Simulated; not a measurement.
## Charge state +3 of V_N (site 1) in Si3N4 (P6_3/m)

Wanted: the geometry of V_N (site 1) at charge +3 in Si3N4 (P6_3/m), and the states that it brings. We take a cell of 126 host atoms with 1 N taken out.

Calculated with an electronic-structure code; plane-wave PAW DFT, PBEsol; relaxation and single points of a defect supercell at fixed charge in a uniform background.

## Step 1: The starting structure

The cell holds 125 atoms: 54 Si and 71 N. Cell: a = 12.810 Å, b = 12.810 Å, c = 8.469 Å, α = 90.0°, β = 90.0°, γ = 120.0°. It derives from Si3N4 (space group P6_3/m). Nearest the centre at fractional (0.576, 0.453, 0.583): Si59 at 1.69 Å, Si100 at 1.69 Å, Si56 at 1.69 Å, N62 at 2.70 Å, N81 at 2.73 Å, N122 at 2.73 Å, N74 at 2.73 Å, N115 at 2.73 Å. The cell carries charge +3.

Screening for the image-charge correction: ε∞ = (4.29, 4.29, 4.37), ε0 = (8.29, 8.29, 8.25), from a response run on this crystal (DFPT, PBEsol) at that run's own cell.

The relaxed host is scaled by −3.0 % along all axes; the dielectric constants are those of the unstrained host.

The cell's shortest repeat is 8.5 Å.

## Step 2: Relaxing the atoms, PBEsol

Each atom starts 0.05 Å or so off its site in a random direction: a symmetric start keeps its symmetry, and would miss off-centre moves and Jahn–Teller distortions. Forces are taken at one point at (¼, ¼, ¼). The cell holds 3 electrons fewer than the neutral one, with a uniform background that keeps it neutral on the whole.

The input, qp3.relax/input.yaml:

```yaml
crystal:
  lattice:
    - [11.09358531, 6.40488446, 0.0]
    - [-11.09358531, 6.40488446, 0.0]
    - [0.0, 0.0, 8.46884431]
  atoms:
    - { symbol: Si, position: [0.01950046, 0.80655545, 0.25] }
    - { symbol: Si, position: [0.3528338, 0.47322211, 0.25] }
    - { symbol: Si, position: [0.68616713, 0.13988878, 0.25] }
    - { symbol: Si, position: [0.21294502, 0.01950046, 0.08333333] }
    - { symbol: Si, position: [0.54627835, 0.68616713, 0.08333333] }
    - { symbol: Si, position: [0.87961168, 0.3528338, 0.08333333] }
    - { symbol: Si, position: [0.13988878, 0.45372165, 0.08333333] }
    - { symbol: Si, position: [0.47322211, 0.12038832, 0.08333333] }
    - { symbol: Si, position: [0.80655545, 0.78705498, 0.08333333] }
    - { symbol: Si, position: [0.19344455, 0.21294502, 0.25] }
    - { symbol: Si, position: [0.52677789, 0.87961168, 0.25] }
    - { symbol: Si, position: [0.86011122, 0.54627835, 0.25] }
    - { symbol: Si, position: [0.12038832, 0.6471662, 0.25] }
    - { symbol: Si, position: [0.45372165, 0.31383287, 0.25] }
    - { symbol: Si, position: [0.78705498, 0.98049954, 0.25] }
    - { symbol: Si, position: [0.31383287, 0.86011122, 0.08333333] }
    - { symbol: Si, position: [0.6471662, 0.52677789, 0.08333333] }
    - { symbol: Si, position: [0.98049954, 0.19344455, 0.08333333] }
    - { symbol: "N", position: [0.0, 0.66666667, 0.25] }
    - { symbol: "N", position: [0.33333333, 0.33333333, 0.25] }
    - { symbol: "N", position: [0.66666667, 0.0, 0.25] }
    - { symbol: "N", position: [0.0, 0.33333333, 0.08333333] }
    - { symbol: "N", position: [0.33333333, 0.0, 0.08333333] }
    - { symbol: "N", position: [0.66666667, 0.66666667, 0.08333333] }
    - { symbol: "N", position: [0.21345843, 0.45653274, 0.25] }
    - { symbol: "N", position: [0.54679176, 0.12319941, 0.25] }
    - { symbol: "N", position: [0.8801251, 0.78986608, 0.25] }
    - { symbol: "N", position: [0.09025902, 0.8801251, 0.08333333] }
    - { symbol: "N", position: [0.42359235, 0.54679176, 0.08333333] }
    - { symbol: "N", position: [0.75692569, 0.21345843, 0.08333333] }
    - { symbol: "N", position: [0.12319941, 0.57640765, 0.08333333] }
    - { symbol: "N", position: [0.45653274, 0.24307431, 0.08333333] }
    - { symbol: "N", position: [0.78986608, 0.90974098, 0.08333333] }
    - { symbol: "N", position: [0.21013392, 0.09025902, 0.25] }
    - { symbol: "N", position: [0.54346726, 0.75692569, 0.25] }
    - { symbol: "N", position: [0.87680059, 0.42359235, 0.25] }
    - { symbol: "N", position: [0.1198749, 0.21013392, 0.08333333] }
    - { symbol: "N", position: [0.45320824, 0.87680059, 0.08333333] }
    - { symbol: "N", position: [0.78654157, 0.54346726, 0.08333333] }
    - { symbol: "N", position: [0.24307431, 0.78654157, 0.25] }
    - { symbol: "N", position: [0.57640765, 0.45320824, 0.25] }
    - { symbol: "N", position: [0.90974098, 0.1198749, 0.25] }
    - { symbol: Si, position: [0.01950046, 0.80655545, 0.58333333] }
    - { symbol: Si, position: [0.3528338, 0.47322211, 0.58333333] }
    - { symbol: Si, position: [0.68616713, 0.13988878, 0.58333333] }
    - { symbol: Si, position: [0.21294502, 0.01950046, 0.41666667] }
    - { symbol: Si, position: [0.54627835, 0.68616713, 0.41666667] }
    - { symbol: Si, position: [0.87961168, 0.3528338, 0.41666667] }
    - { symbol: Si, position: [0.13988878, 0.45372165, 0.41666667] }
    - { symbol: Si, position: [0.47322211, 0.12038832, 0.41666667] }
    - { symbol: Si, position: [0.80655545, 0.78705498, 0.41666667] }
    - { symbol: Si, position: [0.19344455, 0.21294502, 0.58333333] }
    - { symbol: Si, position: [0.52677789, 0.87961168, 0.58333333] }
    - { symbol: Si, position: [0.86011122, 0.54627835, 0.58333333] }
    - { symbol: Si, position: [0.12038832, 0.6471662, 0.58333333] }
    - { symbol: Si, position: [0.45372165, 0.31383287, 0.58333333] }
    - { symbol: Si, position: [0.78705498, 0.98049954, 0.58333333] }
    - { symbol: Si, position: [0.31383287, 0.86011122, 0.41666667] }
    - { symbol: Si, position: [0.6471662, 0.52677789, 0.41666667] }
    - { symbol: Si, position: [0.98049954, 0.19344455, 0.41666667] }
    - { symbol: "N", position: [0.0, 0.66666667, 0.58333333] }
    - { symbol: "N", position: [0.33333333, 0.33333333, 0.58333333] }
    - { symbol: "N", position: [0.66666667, 0.0, 0.58333333] }
    - { symbol: "N", position: [0.0, 0.33333333, 0.41666667] }
    - { symbol: "N", position: [0.33333333, 0.0, 0.41666667] }
    - { symbol: "N", position: [0.66666667, 0.66666667, 0.41666667] }
    - { symbol: "N", position: [0.21345843, 0.45653274, 0.58333333] }
    - { symbol: "N", position: [0.54679176, 0.12319941, 0.58333333] }
    - { symbol: "N", position: [0.8801251, 0.78986608, 0.58333333] }
    - { symbol: "N", position: [0.09025902, 0.8801251, 0.41666667] }
    - { symbol: "N", position: [0.42359235, 0.54679176, 0.41666667] }
    - { symbol: "N", position: [0.75692569, 0.21345843, 0.41666667] }
    - { symbol: "N", position: [0.12319941, 0.57640765, 0.41666667] }
    - { symbol: "N", position: [0.45653274, 0.24307431, 0.41666667] }
    - { symbol: "N", position: [0.78986608, 0.90974098, 0.41666667] }
    - { symbol: "N", position: [0.21013392, 0.09025902, 0.58333333] }
    - { symbol: "N", position: [0.54346726, 0.75692569, 0.58333333] }
    - { symbol: "N", position: [0.87680059, 0.42359235, 0.58333333] }
    - { symbol: "N", position: [0.1198749, 0.21013392, 0.41666667] }
    - { symbol: "N", position: [0.45320824, 0.87680059, 0.41666667] }
    - { symbol: "N", position: [0.78654157, 0.54346726, 0.41666667] }
    - { symbol: "N", position: [0.24307431, 0.78654157, 0.58333333] }
    - { symbol: "N", position: [0.90974098, 0.1198749, 0.58333333] }
    - { symbol: Si, position: [0.01950046, 0.80655545, 0.91666667] }
    - { symbol: Si, position: [0.3528338, 0.47322211, 0.91666667] }
    - { symbol: Si, position: [0.68616713, 0.13988878, 0.91666667] }
    - { symbol: Si, position: [0.21294502, 0.01950046, 0.75] }
    - { symbol: Si, position: [0.54627835, 0.68616713, 0.75] }
    - { symbol: Si, position: [0.87961168, 0.3528338, 0.75] }
    - { symbol: Si, position: [0.13988878, 0.45372165, 0.75] }
    - { symbol: Si, position: [0.47322211, 0.12038832, 0.75] }
    - { symbol: Si, position: [0.80655545, 0.78705498, 0.75] }
    - { symbol: Si, position: [0.19344455, 0.21294502, 0.91666667] }
    - { symbol: Si, position: [0.52677789, 0.87961168, 0.91666667] }
    - { symbol: Si, position: [0.86011122, 0.54627835, 0.91666667] }
    - { symbol: Si, position: [0.12038832, 0.6471662, 0.91666667] }
    - { symbol: Si, position: [0.45372165, 0.31383287, 0.91666667] }
    - { symbol: Si, position: [0.78705498, 0.98049954, 0.91666667] }
    - { symbol: Si, position: [0.31383287, 0.86011122, 0.75] }
    - { symbol: Si, position: [0.6471662, 0.52677789, 0.75] }
    - { symbol: Si, position: [0.98049954, 0.19344455, 0.75] }
    - { symbol: "N", position: [0.0, 0.66666667, 0.91666667] }
    - { symbol: "N", position: [0.33333333, 0.33333333, 0.91666667] }
    - { symbol: "N", position: [0.66666667, 0.0, 0.91666667] }
    - { symbol: "N", position: [0.0, 0.33333333, 0.75] }
    - { symbol: "N", position: [0.33333333, 0.0, 0.75] }
    - { symbol: "N", position: [0.66666667, 0.66666667, 0.75] }
    - { symbol: "N", position: [0.21345843, 0.45653274, 0.91666667] }
    - { symbol: "N", position: [0.54679176, 0.12319941, 0.91666667] }
    - { symbol: "N", position: [0.8801251, 0.78986608, 0.91666667] }
    - { symbol: "N", position: [0.09025902, 0.8801251, 0.75] }
    - { symbol: "N", position: [0.42359235, 0.54679176, 0.75] }
    - { symbol: "N", position: [0.75692569, 0.21345843, 0.75] }
    - { symbol: "N", position: [0.12319941, 0.57640765, 0.75] }
    - { symbol: "N", position: [0.45653274, 0.24307431, 0.75] }
    - { symbol: "N", position: [0.78986608, 0.90974098, 0.75] }
    - { symbol: "N", position: [0.21013392, 0.09025902, 0.91666667] }
    - { symbol: "N", position: [0.54346726, 0.75692569, 0.91666667] }
    - { symbol: "N", position: [0.87680059, 0.42359235, 0.91666667] }
    - { symbol: "N", position: [0.1198749, 0.21013392, 0.75] }
    - { symbol: "N", position: [0.45320824, 0.87680059, 0.75] }
    - { symbol: "N", position: [0.78654157, 0.54346726, 0.75] }
    - { symbol: "N", position: [0.24307431, 0.78654157, 0.91666667] }
    - { symbol: "N", position: [0.57640765, 0.45320824, 0.91666667] }
    - { symbol: "N", position: [0.90974098, 0.1198749, 0.91666667] }
  host:
    repeats: [1, 1, 3]
    atoms:
      - { symbol: Si, position: [0.01950046, 0.80655545, 0.75] }
      - { symbol: Si, position: [0.3528338, 0.47322211, 0.75] }
      # ... 40 more atoms of the perfect host
total_charge: 3
basis:
  ecutwfc: 420
  xc_grid: 2
hamiltonian:
  xc: pbesol
  pseudopotentials: { kind: paw, paw: { folder: soft_1 }, xc_functional: pbe }
kpoints:
  mp_grid: { grid: [1, 1, 1], shift: [0.25, 0.25, 0.25] }
scf:
  occupations: { method: fixed }
  max_iter: 80
output:
  forces: true
  charged_corrections:
    epsilon: [4.29, 4.29, 4.37]
    static_epsilon: [8.29, 8.29, 8.25]
    defect_position: [0.576408, 0.453208, 0.583333]
relax:
  f_tol: 0.02
  max_steps: 80
  random_displacement: { amplitude: 0.05, seed: 1172 }
checkpoint:
  write: "../qp3.relax.run"
  compress: false
  write_wavefunctions: true
  write_every: 100000
```

Launch:

```console
dft run input.yaml --threads 4 --pin off --max-ram 15073MiB --backend cpu --events-out ev --progress --plain --runs-dir out
```

Numbers of over 12 decimals in the logs are rounded to 6 here.

The log of the run:

```text
[... repeated set-up lines and file paths are left out, and long positions are rounded to six places ...]
Engine: dft, aarch64-unknown-linux-gnu
Pseudopotentials: kind: paw
Pseudopotential: Si, paw, valence charge 4, recommended cutoff 420 eV (normal), soft_1/Si.paw
Pseudopotential: N, paw, valence charge 5, recommended cutoff 420 eV (normal), soft_1/N.paw
Functional definition: PBEsol
  exchange = pbesol_x
  correlation = pbesol_c
Crystal: 125 atoms, lattice volume = 1203.476 Å³
Basis set: ecut = 420 eV, 23609 PW (Γ), exchange–correlation on 180×180×120 points (8 copies of the dense FFT grid, shifted against one another)
Bands: 409, of which v1, the nominal top of the filled ones, is band 284 counted from 1 (283 counted from 0)
Symmetry: 1 space group operations
k-points: 1
Non-local potential: Si, projectors of the file, l = 0: 2, l = 1: 2, l = 2: 1
Non-local potential: N, projectors of the file, l = 0: 2, l = 1: 2, l = 2: 1
PAW form: soft (Blöchl's): semilocal exchange-correlation on the pseudo side does not see the compensation charge
PAW frozen core: Si, regenerated for the run's functional, and the local potential with it (the file was generated under x = pbe(κ = 0.804, μ = 0.219515), c = pbe(β = 0.066725))
PAW frozen core: N, regenerated for the run's functional, and the local potential with it (the file was generated under x = pbe(κ = 0.804, μ = 0.219515), c = pbe(β = 0.066725))
PAW one-centre angular grid: Si, 110 points (default); XC on 64 Gauss nodes
PAW one-centre angular grid: N, 110 points (default); XC on 64 Gauss nodes
Initial density: superposition of atomic densities (chi_scale 0.1, normalization cell, long waves kept (reshape's long-wave potential 0.20 eV rms))
Initial wavefunctions: pseudopotential atomic-orbital guess
Functional: x = pbesol(κ = 0.804, μ = 0.123457), c = pbesol(β = 0.046)
SCF iter   1: F=—  HF=-60715.033995 eV  |F-HF|=—  |Δ(HF+E_count)|=         —  Δρ=1.74e-1  dr2=3.84e2  ethr=3.10e-3  ⟨swp⟩=5.0  Hψ=1476  notcnv=0  defer=122
preconditioner: auto → Resta (q_TF=auto, 2.407 Å⁻¹)  ε∞=3.5  [insulator: Δε(μ)=0.907 eV  Ē_g=16.282 eV  n_scr=270 (ndim 8)  ℏωp=25.5 eV  f_vac=0.003  ε∞_Penn≈3.5]
SCF iter   2: F=—  HF=-60600.636986 eV  |F-HF|=—  |Δ(HF+E_count)|=    1.14e2  Δρ=5.43e-2  dr2=2.69e1  ethr=3.10e-3  ⟨swp⟩=4.0  Hψ=924  notcnv=0  defer=122
SCF iter   3: F=—  HF=-60596.127540 eV  |F-HF|=—  |Δ(HF+E_count)|=    4.51e0  Δρ=3.01e-2  dr2=1.04e1  ethr=3.10e-3  ⟨swp⟩=4.0  Hψ=635  notcnv=0  defer=123
SCF iter   4: F=—  HF=-60595.769460 eV  |F-HF|=—  |Δ(HF+E_count)|=   3.58e-1  Δρ=2.43e-2  dr2=1.41e1  ethr=1.84e-3  ⟨swp⟩=3.0  Hψ=506  notcnv=0  defer=123
SCF iter   5: F=—  HF=-60594.715528 eV  |F-HF|=—  |Δ(HF+E_count)|=    1.05e0  Δρ=1.12e-2  dr2=3.24e0  ethr=1.84e-3  ⟨swp⟩=2.0  Hψ=356  notcnv=0  defer=123
SCF iter   6: F=—  HF=-60594.396099 eV  |F-HF|=—  |Δ(HF+E_count)|=   3.19e-1  Δρ=6.70e-3  dr2=1.17e0  ethr=5.71e-4  ⟨swp⟩=1.0  Hψ=417  notcnv=0  defer=123
SCF iter   7: F=—  HF=-60594.467709 eV  |F-HF|=—  |Δ(HF+E_count)|=   7.16e-2  Δρ=9.98e-3  dr2=3.33e0  ethr=2.06e-4  ⟨swp⟩=2.0  Hψ=378  notcnv=0  defer=123  recentre
SCF iter   8: F=—  HF=-60594.336738 eV  |F-HF|=—  |Δ(HF+E_count)|=   1.31e-1  Δρ=5.71e-3  dr2=6.95e-1  ethr=2.06e-4  ⟨swp⟩=3.0  Hψ=520  notcnv=0  defer=123
SCF iter   9: F=—  HF=-60594.297161 eV  |F-HF|=—  |Δ(HF+E_count)|=   3.96e-2  Δρ=3.61e-3  dr2=3.36e-1  ethr=1.22e-4  ⟨swp⟩=2.0  Hψ=289  notcnv=0  defer=122
SCF iter  10: F=—  HF=-60594.296228 eV  |F-HF|=—  |Δ(HF+E_count)|=   9.33e-4  Δρ=3.28e-3  dr2=2.64e-1  ethr=5.92e-5  ⟨swp⟩=2.0  Hψ=423  notcnv=0  defer=122
SCF iter  11: F=—  HF=-60594.285080 eV  |F-HF|=—  |Δ(HF+E_count)|=   1.11e-2  Δρ=1.94e-3  dr2=9.96e-2  ethr=4.66e-5  ⟨swp⟩=2.0  Hψ=289  notcnv=0  defer=121
SCF iter  12: F=—  HF=-60594.284674 eV  |F-HF|=—  |Δ(HF+E_count)|=   4.06e-4  Δρ=1.85e-3  dr2=7.82e-2  ethr=1.75e-5  ⟨swp⟩=2.0  Hψ=289  notcnv=0  defer=121
SCF iter  13: F=—  HF=-60594.281033 eV  |F-HF|=—  |Δ(HF+E_count)|=   3.64e-3  Δρ=5.73e-4  dr2=1.00e-2  ethr=1.38e-5  ⟨swp⟩=2.0  Hψ=289  notcnv=0  defer=121
SCF iter  14: F=—  HF=-60594.281656 eV  |F-HF|=—  |Δ(HF+E_count)|=   6.23e-4  Δρ=4.00e-4  dr2=4.53e-3  ethr=1.77e-6  ⟨swp⟩=1.0  Hψ=288  notcnv=0  defer=122
SCF iter  15: F=—  HF=-60594.279773 eV  |F-HF|=—  |Δ(HF+E_count)|=   1.88e-3  Δρ=1.87e-4  dr2=7.48e-4  ethr=7.98e-7  ⟨swp⟩=1.0  Hψ=288  notcnv=0  defer=121
SCF iter  16: F=—  HF=-60594.279947 eV  |F-HF|=—  |Δ(HF+E_count)|=   1.74e-4  Δρ=1.78e-4  dr2=8.90e-4  ethr=1.32e-7  ⟨swp⟩=2.0  Hψ=341  notcnv=0  defer=121
SCF iter  17: F=—  HF=-60594.279984 eV  |F-HF|=—  |Δ(HF+E_count)|=   3.72e-5  Δρ=8.73e-5  dr2=1.66e-4  ethr=1.32e-7  ⟨swp⟩=1.0  Hψ=288  notcnv=0  defer=121
SCF iter  18: F=—  HF=-60594.280030 eV  |F-HF|=—  |Δ(HF+E_count)|=   4.65e-5  Δρ=5.09e-5  dr2=4.33e-5  ethr=2.93e-8  ⟨swp⟩=2.0  Hψ=289  notcnv=0  defer=122
SCF iter  19: F=-60594.280048 eV  HF=-60594.280044 eV  |F-HF|=3.24e-6  |Δ(HF+E_count)|=   1.41e-5  Δρ=2.26e-5  dr2=6.96e-6  ethr=1.76e-9  ⟨swp⟩=3.0  Hψ=1109  notcnv=0
SCF 1 converged in 19 iterations: F = -60594.280048 eV  dr2 = 6.96e-6
  greatest PAW one-centre occupation: 0.807 electrons in one spin orbital (limit 2), on the N atom at site 36 (counted from 0), in its partial waves of l = 0
relax step   1: F+E_penalty+E_count = -60594.28004763 eV  Δ(F+E_penalty+E_count) = +0.000e0 eV  max|allowed force component| = 5.032e0 eV/Å  Δτ_max = 0.0000 Å  (19 SCF iters, dr2 threshold 1.00e-5 eV, accepted)
[...]
relax step   2: F+E_penalty+E_count = -60598.57832968 eV  Δ(F+E_penalty+E_count) = -4.298e0 eV  max|allowed force component| = 2.859e0 eV/Å  Δτ_max = 0.0690 Å  (11 SCF iters, dr2 threshold 1.00e-4 eV, accepted)
relax step   3: F+E_penalty+E_count = -60601.13079778 eV  Δ(F+E_penalty+E_count) = -2.552e0 eV  max|allowed force component| = 2.328e-1 eV/Å  Δτ_max = 0.1281 Å  (12 SCF iters, dr2 threshold 1.00e-4 eV, accepted)
relax step   4: F+E_penalty+E_count = -60601.15352060 eV  Δ(F+E_penalty+E_count) = -2.272e-2 eV  max|allowed force component| = 7.073e-2 eV/Å  Δτ_max = 0.0095 Å  (9 SCF iters, dr2 threshold 3.39e-6 eV, accepted)
relax step   5: F+E_penalty+E_count = -60601.15784637 eV  Δ(F+E_penalty+E_count) = -4.326e-3 eV  max|allowed force component| = 2.679e-2 eV/Å  Δτ_max = 0.0065 Å  (10 SCF iters, accepted)
[...]
relax step   6: F+E_penalty+E_count = -60601.15892665 eV  Δ(F+E_penalty+E_count) = -1.080e-3 eV  max|allowed force component| = 1.915e-2 eV/Å  Δτ_max = 0.0035 Å  (8 SCF iters, accepted)
NSCF: frozen V_eff on 1 k-points
the band table was solved once a step of the walk had ended and its energy, with any forces and stress, was formed, with the checks that follow a solve (2159 applications of the Hamiltonian). They found nothing against the state; [...]
SCF converged after 8 iterations
Free energy (F): -60601.158927 eV
Harris-Foulkes:  -60601.158927 eV  (|F-HF|=8.05e-9)
Internal energy: -60601.158927 eV  (E = F + TS)
E sigma→0 (E₀):  -60601.158927 eV
Fermi energy:    8.817411 eV
--- Per-component energies (eV) ---
  E_band       = 929.748441
  E_kinetic    = 12047.151978
  E_local      = -17610.046965  (includes V_loc(G=0)·N_el)
  E_nonlocal   = 3703.165313
  E_hartree    = 6262.631742
  E_xc         = -7369.453799
  E_vxc        = -8124.413346  (∫ρ·V_xc dr)
  E_paw        = -35703.527865  (= ΣΔE_a)
  E_vpaw       = -1611.441064  (= ΣTr[D̂ρ^β])
  E_aug_tail   = 0.068348  (compensation charges beyond the density's cutoff)
  E_ewald      = -21934.846973
  E_core_change = 3.699294  (= ΣΔE_core)
  E_smearing   = -0.000000  (= −TS)
  E_closure    = 0.000000  (closes the sum)
  E_deformation_potential = 53.233556  (in the stress; not in F)
  Σ components = -60601.158927   (vs F -60601.158927, Δ=0.00e0)
--- Forces (eV/Å), atoms counted from 1 ---
  atom   1  Si     0.00225260     0.00921739     0.00130806
  atom   2  Si    -0.00681492    -0.00243397    -0.00278456
  [... 53 atoms left out ...]
  atom  56  Si     0.00027414    -0.00120835    -0.00284960
  [... 2 atoms left out ...]
  atom  59  Si    -0.00734201     0.01214037    -0.01019946
  [... 2 atoms left out ...]
  atom  62  N     -0.00454060    -0.00471489     0.00508443
  [... 3 atoms left out ...]
  atom  66  N      0.00441122    -0.00420520     0.00023596
  [... 7 atoms left out ...]
  atom  74  N      0.00045079     0.00345156     0.00831702
  [... 6 atoms left out ...]
  atom  81  N     -0.00028250    -0.01097042     0.00603340
  [... 18 atoms left out ...]
  atom 100  Si    -0.00125996     0.00986152     0.00560015
  [... 6 atoms left out ...]
  atom 107  N     -0.00430283    -0.00131784     0.00054027
  [... 7 atoms left out ...]
  atom 115  N      0.00647236     0.00125280    -0.00523754
  [... 6 atoms left out ...]
  atom 122  N     -0.00470699    -0.00779345    -0.00379210
  [... 3 atoms left out ...]
  max |Σ_I F_I| component: 1.58e-4 eV/Å
--- Charged-cell corrections in eV (Makov–Payne, q = +3.000 e, ε = [8.290, 8.290, 8.250]) ---
  F (periodic)     = -60601.158927  (uncorrected; the corrections below are reported, never added to it)
  E_corr1          = +2.025366  (monopole, q²α_M/2ε̄L, of the cell on which ε is isotropic)
  F Makov-Payne    = -60599.133560  (F + E_corr1; no measured alignment; for a localised charge, not one spread in a band: unchecked)
  no potential alignment in this run, which stands beside a crystal: run the host's input off dft write-host-input, and read the two finished runs by dft place-levels (neither reads a slab, a wire or a sheet, whose cell leaves a vacuum)
--- Band table (eV) ---
  k-point 0: bands = ["-9.3907", "-9.2092", "-9.1937", "-8.7054", [... 401 left out ...] "18.7788", "18.8157", "18.8558", "18.8868"]
--- Relaxed structure (6 steps of the walk, 6 accepted, 0 SCFs on fresh bases) ---
  F+E_penalty+E_count = -60601.15892665 eV   max|allowed force component| = 1.915e-2 eV/Å
  atoms:
    - { symbol: Si, position: [0.021769, 0.807526, 0.250309] }
    - { symbol: Si, position: [0.357232, 0.474604, 0.249542] }
    [... 53 atoms left out ...]
    - { symbol: Si, position: [0.461059, 0.318079, 0.582844] }
    [... 2 atoms left out ...]
    - { symbol: Si, position: [0.637151, 0.520554, 0.421608] }
    [... 2 atoms left out ...]
    - { symbol: N, position: [0.342075, 0.339326, 0.582869] }
    [... 3 atoms left out ...]
    - { symbol: N, position: [0.663586, 0.663018, 0.421389] }
    [... 7 atoms left out ...]
    - { symbol: N, position: [0.467817, 0.248198, 0.418624] }
    [... 6 atoms left out ...]
    - { symbol: N, position: [0.776064, 0.535279, 0.419618] }
    [... 18 atoms left out ...]
    - { symbol: Si, position: [0.637251, 0.520733, 0.743836] }
    [... 6 atoms left out ...]
    - { symbol: N, position: [0.663750, 0.663158, 0.744130] }
    [... 7 atoms left out ...]
    - { symbol: N, position: [0.467644, 0.248113, 0.747108] }
    [... 6 atoms left out ...]
    - { symbol: N, position: [0.776096, 0.535210, 0.745471] }
    [... 3 atoms left out ...]
```

It took 2.7 min on 4 threads of Arm Neoverse V2, shared host; peak memory 2.8 GiB.

(Part 1 of 2 ends here.)

[Logs are printed without paths, hosts, clocks, repeated set-up lines and the standing remarks that a program may print on its own settings, such as how far it seeks lower states.]

[Hosts, paths, dates, database ids (printed as entryN), source tags and the programs' standing remarks are cut or masked in the printed files.]

[A defect's name tells the site on which it was built; relaxed atoms can leave that site.]

[For some hosts the program warned that the k-mesh of the response run may be too coarse for force constants and the static dielectric constant; such warnings are not shown here.]
